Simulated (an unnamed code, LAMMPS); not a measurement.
**What do other settings change for ionic liquid triethylsulfonium BF4- at 350 K (81 atoms)?**

Density of this cell: 1.21 g/cm³. The cell holds 81 atoms: 18 C, 3 S, 45 H, 3 B and 12 F. Its edges and angles: a = 9.461 Å, b = 9.461 Å, c = 9.461 Å, α = 90.0°, β = 90.0°, γ = 90.0°. 3 triethylsulfonium, 3 BF4- placed at random, at 1.21 g/cm³; overlaps pushed apart, then 10 ps at 700 K with stiff harmonic cages for PF6 and BF4 with UFF radii; MMFF94 bonds, angles, torsions, charges and radii (Halgren, J. Comput. Chem. 17, 490 (1996)) in harmonic and 12-6 forms; charges of ions scaled by 0.8. Snapshot after 30 ps at 350 K and fixed volume.

Geometry: as built.

Reference run: Kohn-Sham DFT, PBE+D4, PAW (set soft_2), plane waves (unnamed code), cutoff 420 eV, Γ point, fixed occupations.

| Item | Value |
| --- | --- |
| r.m.s. force component | 1.027 eV/Å |
| pressure | 1.615 GPa |
| gap (highest filled to lowest empty level) | 3.429 eV |
| SCF cycles | 9 |
| time | 6.4 s on 4 threads of Arm Neoverse V2, shared host |

Variants, in no order:
A. cutoff 500 eV
B. cutoff 200 eV
C. functional r2SCAN+D4 (500 eV)

Q: Order the variants from the smallest to the largest r.m.s. change of the forces.

A, C, B.

| variant | Δ force, r.m.s. (meV/Å) | share of r.m.s. force (%) |
| --- | --- | --- |
| A. cutoff 500 eV | 4.58 | 0.446 |
| C. functional r2SCAN+D4 (500 eV) | 156 | 15.2 |
| B. cutoff 200 eV | 440 | 42.9 |

[Hosts, paths, dates, database ids (printed as entryN), source tags and the programs' standing remarks are cut or masked in the printed files.]

[The MMFF94 radii named for the starting cell were scaled by 0.96; in molecules described by MMFF94, hydrogen bound to N, O or S took a small fixed 12-6 site in their place.]
